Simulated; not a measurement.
# V_Si in Si (Fd-3m): charge-transition levels and formation energies, part 2 of 2

Aim: at which Fermi levels does V_Si in Si (Fd-3m) change its charge? The model is a cell of 54 host atoms with 1 Si taken out.

Place-levels on PBEsol runs: charge-transition levels and formation energies with image-charge correction and potential alignment at the atomic sites.

So far: Set-up; Charge states.

## (3) Placing the levels, PBEsol

A charged cell interacts with its images and the background, and its potential has another zero than the host's. place-levels removes the first by a point-charge model, screened by the static dielectric constant since the ions have relaxed around the charge, and the second by comparing potentials at atoms far from the defect.

The host is a run of the defect-free crystal in the same cutoffs, grids and k-points, so that basis and sampling errors cancel in part in the differences. Chemical potentials are energies per atom of Si (diamond), run with the same functional and cutoff.

Contents of levels.point.yaml:

```yaml
host:
  run: host.point.run
states: [qm2.point.run, qm2_M2.point.run, qm1_M1.point.run, q0.point.run, q0_M2.point.run, qp1_M1.point.run, qp2.point.run, qp2_M2.point.run]
geometry_from:
  qm2.point.run: qm2.relax_smeared.run
  qm2_M2.point.run: qm2_M2.relax.run
  qm1_M1.point.run: qm1_M1.relax.run
  q0.point.run: q0.relax_smeared.run
  q0_M2.point.run: q0_M2.relax.run
  qp1_M1.point.run: qp1_M1.relax.run
  qp2.point.run: qp2.relax.run
  qp2_M2.point.run: qp2_M2.relax.run
chemical_potentials:
  Si:
    energy: -621.491642
    dataset: "<sha256 of the dataset>"
```

On the command line:

```sh
> dft place-levels levels.point.yaml -- --threads 4 --pin off --max-ram 6594MiB
```

Numbers of over 12 decimals in the logs are rounded to 6 here.

The log of the run:

```text
[... repeated set-up lines and file paths are left out, and long positions are rounded to six places ...]
(+2/+1) 0.000 eV above the valence edge (-0.026 eV without the band-filling correction), 0.464 eV under the conduction edge
(+1/0) 0.487 eV above the valence edge, in the conduction band
(0/-1) 0.520 eV above the valence edge (+0.709 eV without the band-filling correction), in the conduction band
(-1/-2) 0.987 eV above the valence edge (+0.993 eV without the band-filling correction), in the conduction band
formation energy of charge +2: +4.097 eV with the Fermi level at the valence edge
formation energy of charge +1: +4.097 eV with the Fermi level at the valence edge
formation energy of charge 0: +4.584 eV with the Fermi level at the valence edge
formation energy of charge -1: +5.104 eV with the Fermi level at the valence edge
formation energy of charge -2: +6.091 eV with the Fermi level at the valence edge
  edges by pbesol of host.levels_from (<dir>), its mesh sampled to repeats of 23.05 Å (the valence edge +0.145 eV and the conduction edge -0.199 eV from those of the host's own run), gap 0.464 eV; the host is sampled to repeats of 23.05 Å
  the defect's cells are sampled to repeats of 23.05 Å, like sampling
  charge +2: -32947.3096 eV with its correction of -0.020 eV, at epsilon 13.29, aligned at sites: -0.3145 eV, mean over 19 atomic sites at or beyond 5.76 Å from the defect at [0.5000, 0.5000, 0.5000], with +0.000000 for the charge's moments and without [...]
  charge +1: -32941.1716 eV with its correction of -0.132 eV, at epsilon 13.29, aligned at sites: -0.2847 eV, mean over 19 atomic sites at or beyond 5.76 Å from the defect at [0.5000, 0.5000, 0.5000], with +0.000000 for the charge's moments and without [...]
  charge 0: +0.000 eV for its dipole among its images, +0.000 omitted
  charge -1: -32927.6470 eV with its correction of +0.381 eV, at epsilon 13.29, aligned at sites: -0.2287 eV, mean over 19 atomic sites at or beyond 5.76 Å from the defect at [0.5000, 0.5000, 0.5000], with +0.000000 for the charge's moments and without [...]
  charge -2: -32920.4895 eV with its correction of +0.973 eV, at epsilon 13.29, aligned at sites: -0.1818 eV, mean over 19 atomic sites at or beyond 5.76 Å from the defect at [0.5000, 0.5000, 0.5000], with +0.000000 for the charge's moments and without [...]
  charge +2: states[7] (qp2_M2.point.run) stands 0.585 eV higher, with a moment of 2.00 μB against 0.00
  states[7] (qp2_M2.point.run): levels filled in part (TS 0.001 eV): its energy is of no whole electron's
  charge 0: states[4] (q0_M2.point.run) stands 0.105 eV higher, with a moment of 2.00 μB against 0.00
  states[4] (q0_M2.point.run): levels filled in part (TS 0.002 eV): its energy is of no whole electron's
  charge -2: states[1] (qm2_M2.point.run) stands 0.201 eV higher, with a moment of 2.00 μB against 0.00
  states[1] (qm2_M2.point.run): levels filled in part (TS 0.006 eV): its energy is of no whole electron's
  of states[6] (qp2.point.run): how wide its charge is, is not read beside other atoms or cores, and a band state would take no correction. [...]
  of states[5] (qp1_M1.point.run): how wide its charge is, is not read beside other atoms or cores, and a band state would take no correction. [...]
  of states[3] (q0.point.run): its displacements don't fall off away from the defect: farther atoms stand 0.013 Å off the host's places. [...]
  of states[2] (qm1_M1.point.run): how wide its charge is, is not read beside other atoms or cores, and a band state would take no correction. [...]
  of states[0] (qm2.point.run): how wide its charge is, is not read beside other atoms or cores, and a band state would take no correction. [...]
  of states[7] (qp2_M2.point.run): how wide its charge is, is not read beside other atoms or cores, and a band state would take no correction. [...]
  of states[4] (q0_M2.point.run): its moments are held at its close (magnetization.spin_locking), by a field of 0.190 eV a Bohr magneton, and its energy and levels are of the state that this holds: a run that lets them go can end lower
  of states[1] (qm2_M2.point.run): how wide its charge is, is not read beside other atoms or cores, and a band state would take no correction. [...]
Finding the band edges on the unit cell
Warning: crystal.symmetry: narrowed to the stabiliser of the k-point mesh — unitary ops 48 → 12; [...]
scf.lower_state_search is light: the run mostly follows only what its SCF or, in some runs, a test of equal spin channels shows. [...]
Engine: dft, aarch64-unknown-linux-gnu
Pseudopotentials: kind: paw
Pseudopotential: Si, paw, valence charge 4, recommended cutoff 420 eV (normal), Si.paw, content sha256 <sha256 of the dataset>
Functional definition: PBEsol
  name "PBEsol"
  cite "Perdew et al., Phys. Rev. Lett. 100, 136406 (2008) doi:10.1103/PhysRevLett.100.136406"
  cite "Perdew, Burke & Ernzerhof, Phys. Rev. Lett. 77, 3865 (1996) doi:10.1103/PhysRevLett.77.3865"
  parent pbesol
  exchange = pbesol_x
  correlation = pbesol_c
Crystal: 2 atoms, lattice volume = 40.108 Å³
Basis set: ecut = 420 eV, 749 PW (Γ), exchange–correlation on 54×54×54 points (8 copies of the dense FFT grid, shifted against one another)
Bands: 8, of which v1, the nominal top of the filled ones, is band 4 counted from 1 (3 counted from 0)
Symmetry: 12 space group operations
k-points: 28 of 216
Non-local potential: Si, projectors of the file, l = 0: 2, l = 1: 2, l = 2: 2
PAW form: soft (Blöchl's): semilocal exchange-correlation on the pseudo side does not see the compensation charge
PAW frozen core: Si, regenerated for the run's functional, and the local potential with it (the file was generated under x = pbe(κ = 0.804, μ = 0.219515), c = pbe(β = 0.066725))
PAW one-centre angular grid: Si, 110 points (default); XC on 64 Gauss nodes
Initial density: superposition of atomic densities (neutral atoms: chi_scale 0, normalization atom), corrected by the library's trained network
Initial wavefunctions: pseudopotential atomic-orbital guess
Functional: x = pbesol(κ = 0.804, μ = 0.123457), c = pbesol(β = 0.046)
SCF iter   1: F=—  HF=-1242.985496 eV  |F-HF|=—  |Δ(HF+E_count)|=         —  Δρ=2.98e-3  dr2=3.95e-3  ethr=1.77e-3  ⟨swp⟩=6.3  Hψ=2054  notcnv=0
all-band conjugate gradients solve this SCF's bands
preconditioner: auto → none  [insulator: Δε(μ)=0.787 eV  Ē_g=9.412 eV  σ=0.010 eV  W_gap=1.00  n_scr=8 (ndim 8)  ℏωp=16.6 eV  f_vac=0.000  D(μ)=0.00/eV (n_scr^D=0)  ε∞_Penn≈4.1]
SCF iter   2: F=—  HF=-1242.985047 eV  |F-HF|=—  |Δ(HF+E_count)|=   4.48e-4  Δρ=1.14e-3  dr2=4.82e-4  ethr=4.94e-5  ⟨swp⟩=2.6  Hψ=587  notcnv=0
SCF iter   3: F=—  HF=-1242.985023 eV  |F-HF|=—  |Δ(HF+E_count)|=   2.40e-5  Δρ=1.81e-4  dr2=8.06e-6  ethr=6.02e-6  ⟨swp⟩=2.6  Hψ=374  notcnv=0
iter 4 did not close the SCF: its close was put off for the readings that it lacked (scf_convergence_deferred on its scf_iter line)
SCF iter   4: F=-1242.985020 eV  HF=-1242.985020 eV  |F-HF|=1.85e-8  |Δ(HF+E_count)|=   3.29e-6  Δρ=1.61e-5  dr2=7.58e-8  ethr=1.01e-7  ⟨swp⟩=2.0  Hψ=300  notcnv=0
iter 5 did not close the SCF: its close was put off for the readings that it lacked (scf_convergence_deferred on its scf_iter line)
SCF iter   5: F=-1242.985020 eV  HF=-1242.985020 eV  |F-HF|=6.24e-10  |Δ(HF+E_count)|=   6.11e-9  Δρ=4.43e-6  dr2=4.34e-9  ethr=9.48e-10  ⟨swp⟩=2.0  Hψ=324  notcnv=0
SCF iter   6: F=-1242.985020 eV  HF=-1242.985020 eV  |F-HF|=5.12e-11  |Δ(HF+E_count)|=   1.05e-9  Δρ=4.08e-7  dr2=8.53e-11  ethr=5.42e-11  ⟨swp⟩=1.0  Hψ=663  notcnv=0
SCF 1 converged in 6 iterations: F = -1242.985020 eV  dr2 = 8.53e-11
  greatest PAW one-centre occupation: 0.637 electrons in one spin orbital (limit 2), on the Si atom at site 1 (counted from 0), in its partial waves of l = 0
NSCF: frozen V_eff on 32 k-points
NSCF: frozen V_eff on 32 k-points
[...]
SCF converged after 6 iterations
Free energy (F): -1242.985020 eV
Harris-Foulkes:  -1242.985020 eV  (|F-HF|=5.12e-11)
Internal energy: -1242.985020 eV  (E = F + TS)
E sigma→0 (E₀):  -1242.985020 eV
Fermi energy:    6.420813 eV
--- Per-component energies (eV) ---
  E_band       = 8.667702
  E_kinetic    = 80.519533
  E_local      = -54.702929  (includes V_loc(G=0)·N_el)
  E_nonlocal   = 52.107117
  E_hartree    = 14.649272
  E_xc         = -109.327567
  E_vxc        = -93.621132  (∫ρ·V_xc dr)
  E_paw        = -997.888914  (= ΣΔE_a)
  E_vpaw       = -4.933472  (= ΣTr[D̂ρ^β])
  E_aug_tail   = 0.000012  (compensation charges beyond the density's cutoff)
  E_ewald      = -228.404666
  E_core_change = 0.063121  (= ΣΔE_core)
  E_smearing   = -0.000000  (= −TS)
  E_closure    = -0.000000  (closes the sum)
  Σ components = -1242.985020   (vs F -1242.985020, Δ=0.00e0)
  [band-id]    e_kinetic+e_local+e_nonlocal+2·e_hartree+e_vxc+e_vpaw+e_augmentation_tail = 8.667673   (vs E_band 8.667702, Δ=-2.87e-5)
--- Band table (eV; the first three rows and the last of 28) ---
  k-point 0: bands = ["-5.7212", "5.2960", "6.0189", "6.0189", "8.7150", "8.8970", "8.8970", "10.1269"]
  k-point 1: bands = ["-5.2418", "3.2062", "4.7604", "5.8109", "8.8193", "9.2905", "9.6433", "11.8250"]
  [... further k-points left out ...]
  band table: 8 of 8 bands, residual norms ≤ 1.0e-3 eV; checked for missing levels (by up to 4 random probe vectors, on a GPU possibly others besides, in at most 1 round, or by a solve in the whole basis): settled at every k-point
Analysis tables were printed to stdout; those that stand in <dir> are files there too
```

The job ended after 2 s (4 threads of Arm Neoverse V2, shared host).

Levels between the charges placed, in eV above the valence top:

|  | gap (eV) | (+2/+1) | (+1/0) | (0/−1) | (−1/−2) |
| --- | --- | --- | --- | --- | --- |
| PBEsol | 0.46 | 0.00 | 0.49 | 0.52 | 0.99 |

Corrections by state:

| charge | moment (μB) | image terms and alignment (eV) | band filling (eV) | ε used | over the lowest of its charge, as the program ranks them, band filling apart (eV) |
| --- | --- | --- | --- | --- | --- |
| +2 | 0.0 | -0.020 | -0.026 | 13.29 | 0.000 |
| +1 | 1.0 | -0.132 | - | 13.29 | 0.000 |
| 0 | 0.0 | 0.000 | - | - | 0.000 |
| −1 | 1.0 | 0.381 | -0.189 | 13.29 | 0.000 |
| −2 | 0.0 | 0.973 | -0.195 | 13.29 | 0.000 |
| +2 | 2.0 | -0.096 | - | 13.29 | 0.585 |
| 0 | 2.0 | 0.000 | - | - | 0.105 |
| −2 | 2.0 | 0.983 | - | 13.29 | 0.201 |

From the program's caveats on the states, each cut to its opening words:

- charge +2, +1 (1 μB), −1 (1 μB), −2, +2 (2 μB), −2 (2 μB): how wide its charge is, is not read beside other atoms or cores, and a band state would take no correction
- charge +2: a band-filling correction moves a carrier to the host's band edge, which changes its energy by -0.026 eV
- charge +2: its alignment with the host at atomic sites is doubtful: the mean over the far sites moves by -0.1730 eV from their farther parts to their nearer, more than [...]
- charge +1 (1 μB): its alignment with the host at atomic sites is doubtful: the mean over the far sites moves by -0.0705 eV from their farther parts to their nearer, more than [...]
- charge +1 (1 μB): its moments are held at its close (magnetization.spin_locking), by a field of 0.103 eV a Bohr magneton, and its energy and levels are of the state that this [...]
- charge 0: its displacements don't fall off away from the defect: farther atoms stand 0.013 Å off the host's places
- charge −1 (1 μB): a band-filling correction moves a carrier to the host's band edge, which changes its energy by -0.189 eV
- charge −1 (1 μB): its alignment with the host at atomic sites is doubtful: the mean over the far sites moves by +0.0587 eV from their farther parts to their nearer, more than [...]
- charge −1 (1 μB): its displacements don't fall off away from the defect: farther atoms stand 0.016 Å off the host's places
- charge −1 (1 μB): its moments are held at its close (magnetization.spin_locking), by a field of 0.044 eV a Bohr magneton, and its energy and levels are of the state that this [...]
- charge −2: a band-filling correction moves a carrier to the host's band edge, which changes its energy by -0.195 eV
- charge −2: its alignment with the host at atomic sites is doubtful: the mean over the far sites moves by +0.0891 eV from their farther parts to their nearer, more than [...]
- charge +2 (2 μB): its displacements don't fall off away from the defect: farther atoms stand 0.021 Å off the host's places
- charge +2 (2 μB): its moments are held at its close (magnetization.spin_locking), by a field of 0.395 eV a Bohr magneton, and its energy and levels are of the state that this [...]

Chemical potentials of the elements' reference phases, run alike. Formation energies (elemental references), with the Fermi level at the valence top and at the conduction bottom (gap 0.46 eV):

| charge | at valence top (eV) | at conduction bottom (eV) | correction included (eV) |
| --- | --- | --- | --- |
| +2 | 4.10 | 5.02 | -0.05 |
| +1 | 4.10 | 4.56 | -0.13 |
| 0 | 4.58 | 4.58 | 0.00 |
| −1 | 5.10 | 4.64 | 0.19 |
| −2 | 6.09 | 5.16 | 0.78 |

(Fermi level (eV), lowest formation energy (eV)): (0.00, 4.10), (0.04, 4.14), (0.08, 4.18), (0.13, 4.22), (0.17, 4.26), (0.21, 4.31), (0.25, 4.35), (0.30, 4.39), (0.34, 4.43), (0.38, 4.48), (0.42, 4.52), (0.46, 4.56)

The lowest state changes at 0.00 eV (+2/+1) above the valence top.

## (4) A changed set-up

The levels are placed again with one choice changed, to see how much they rest on it.

levels.try0.yaml is levels.point.yaml with these lines changed:

```diff
+epsilon: 17.68
+static_epsilon: 17.68
```

On the command line:

```sh
> dft place-levels levels.try0.yaml -- --threads 4 --pin off --max-ram 6594MiB
```

The log of the run:

```text
(+2/+1) 0.049 eV above the valence edge, 0.414 eV under the conduction edge
(+1/0) 0.513 eV above the valence edge, in the conduction band
[...]
formation energy of charge +2: +4.022 eV with the Fermi level at the valence edge
formation energy of charge +1: +4.071 eV with the Fermi level at the valence edge
formation energy of charge 0: +4.584 eV with the Fermi level at the valence edge
formation energy of charge -1: +5.104 eV with the Fermi level at the valence edge
formation energy of charge -2: +6.066 eV with the Fermi level at the valence edge
[...]
[... the lines on each state left out ...]
```

It took 0.88 s on 4 threads of Arm Neoverse V2, shared host.

The change: dielectric constants a third too high.

Levels in eV above the valence top; the changed ones are not the defect's:

|  | gap (eV) | (+2/+1) | (+1/0) | (0/−1) | (−1/−2) |
| --- | --- | --- | --- | --- | --- |
| changed | 0.46 | 0.05 | 0.51 | 0.52 | 0.96 |
| as set up | 0.46 | 0.00 | 0.49 | 0.52 | 0.99 |

The largest shift is 0.05 eV, band-filling terms included.

## (5) Summary of results

| Item | Value |
| --- | --- |
| gap of the host | 0.46 eV (PBEsol) |
| level (plus 2/plus 1) | 0.00 eV above the valence top (-0.03 eV above the valence top without the band-filling term) |
| level (plus 1/0) | 0.49 eV above the valence top, past the conduction bottom |
| level (0/minus 1) | 0.52 eV above the valence top, past the conduction bottom (0.71 eV above the valence top without the band-filling term) |
| level (minus 1/minus 2) | 0.99 eV above the valence top, past the conduction bottom (0.99 eV above the valence top without the band-filling term) |
| lowest of the charges placed, just above the valence top (0.02 eV) | +1 |
| lowest of the charges placed, just below the conduction bottom (0.02 eV) | +1 |
| lowest formation energy at mid-gap of the charges run, elemental references | 4.33 eV |

What this shows: Of the charges placed (−2, −1, 0, +1 and +2), +1 is the lowest from 0.02 eV above the valence top to 0.02 eV below the conduction bottom, a gap of 0.46 eV. (+1/0) lies 0.02 eV from a band edge, less than the doubt on such levels. States placed: +2 at 0 μB and 2 μB; +1 at 1 μB; 0 at 0 μB and 2 μB; −1 at 1 μB; −2 at 0 μB and 2 μB. Other spin states or structures, where not listed, weren't placed. The program finds carriers beyond a band edge of the host and adds a band-filling term at charge −2 (-0.19 eV), −1 (-0.19 eV) and +2 (-0.03 eV); steps to such a charge show no bound level, and a defect level inside a band would be read the same way. The program doubts the alignment of potentials for at least one state, a sign that the cell is small. What this leaves open: PBEsol makes the gap too small and tends to spread out bound carriers; force components of up to 0.80 eV/Å remain in a run at the final settings.

Comparison with the measured values:

```
                             quantity  measured           PBEsol
band gap (least gap of the host) (eV)      1.12  0.46 (-0.66 eV)
```

Measured values from pmc:6179974 (2018).

Verdict: The band gap is off by -0.66 eV: a clear miss. Local and semilocal functionals usually give gaps below the measured ones. An optical gap can lie under the band gap by the exciton's binding. Zero-point and thermal motion shift the measured gap.

[Logs are printed without paths, hosts, clocks, repeated set-up lines and the standing remarks that a program may print on its own settings, such as how far it seeks lower states.]

[Hosts, paths, dates, database ids (printed as entryN), source tags and the programs' standing remarks are cut or masked in the printed files.]

[Where a table of states has a column of steps, it counts the stored structures, which are thinned; the runs took as many ionic steps or more.]

[A defect's name tells the site on which it was built; relaxed atoms can leave that site.]

[For some hosts the program warned that the k-mesh of the response run may be too coarse for force constants and the static dielectric constant; such warnings are not shown here.]
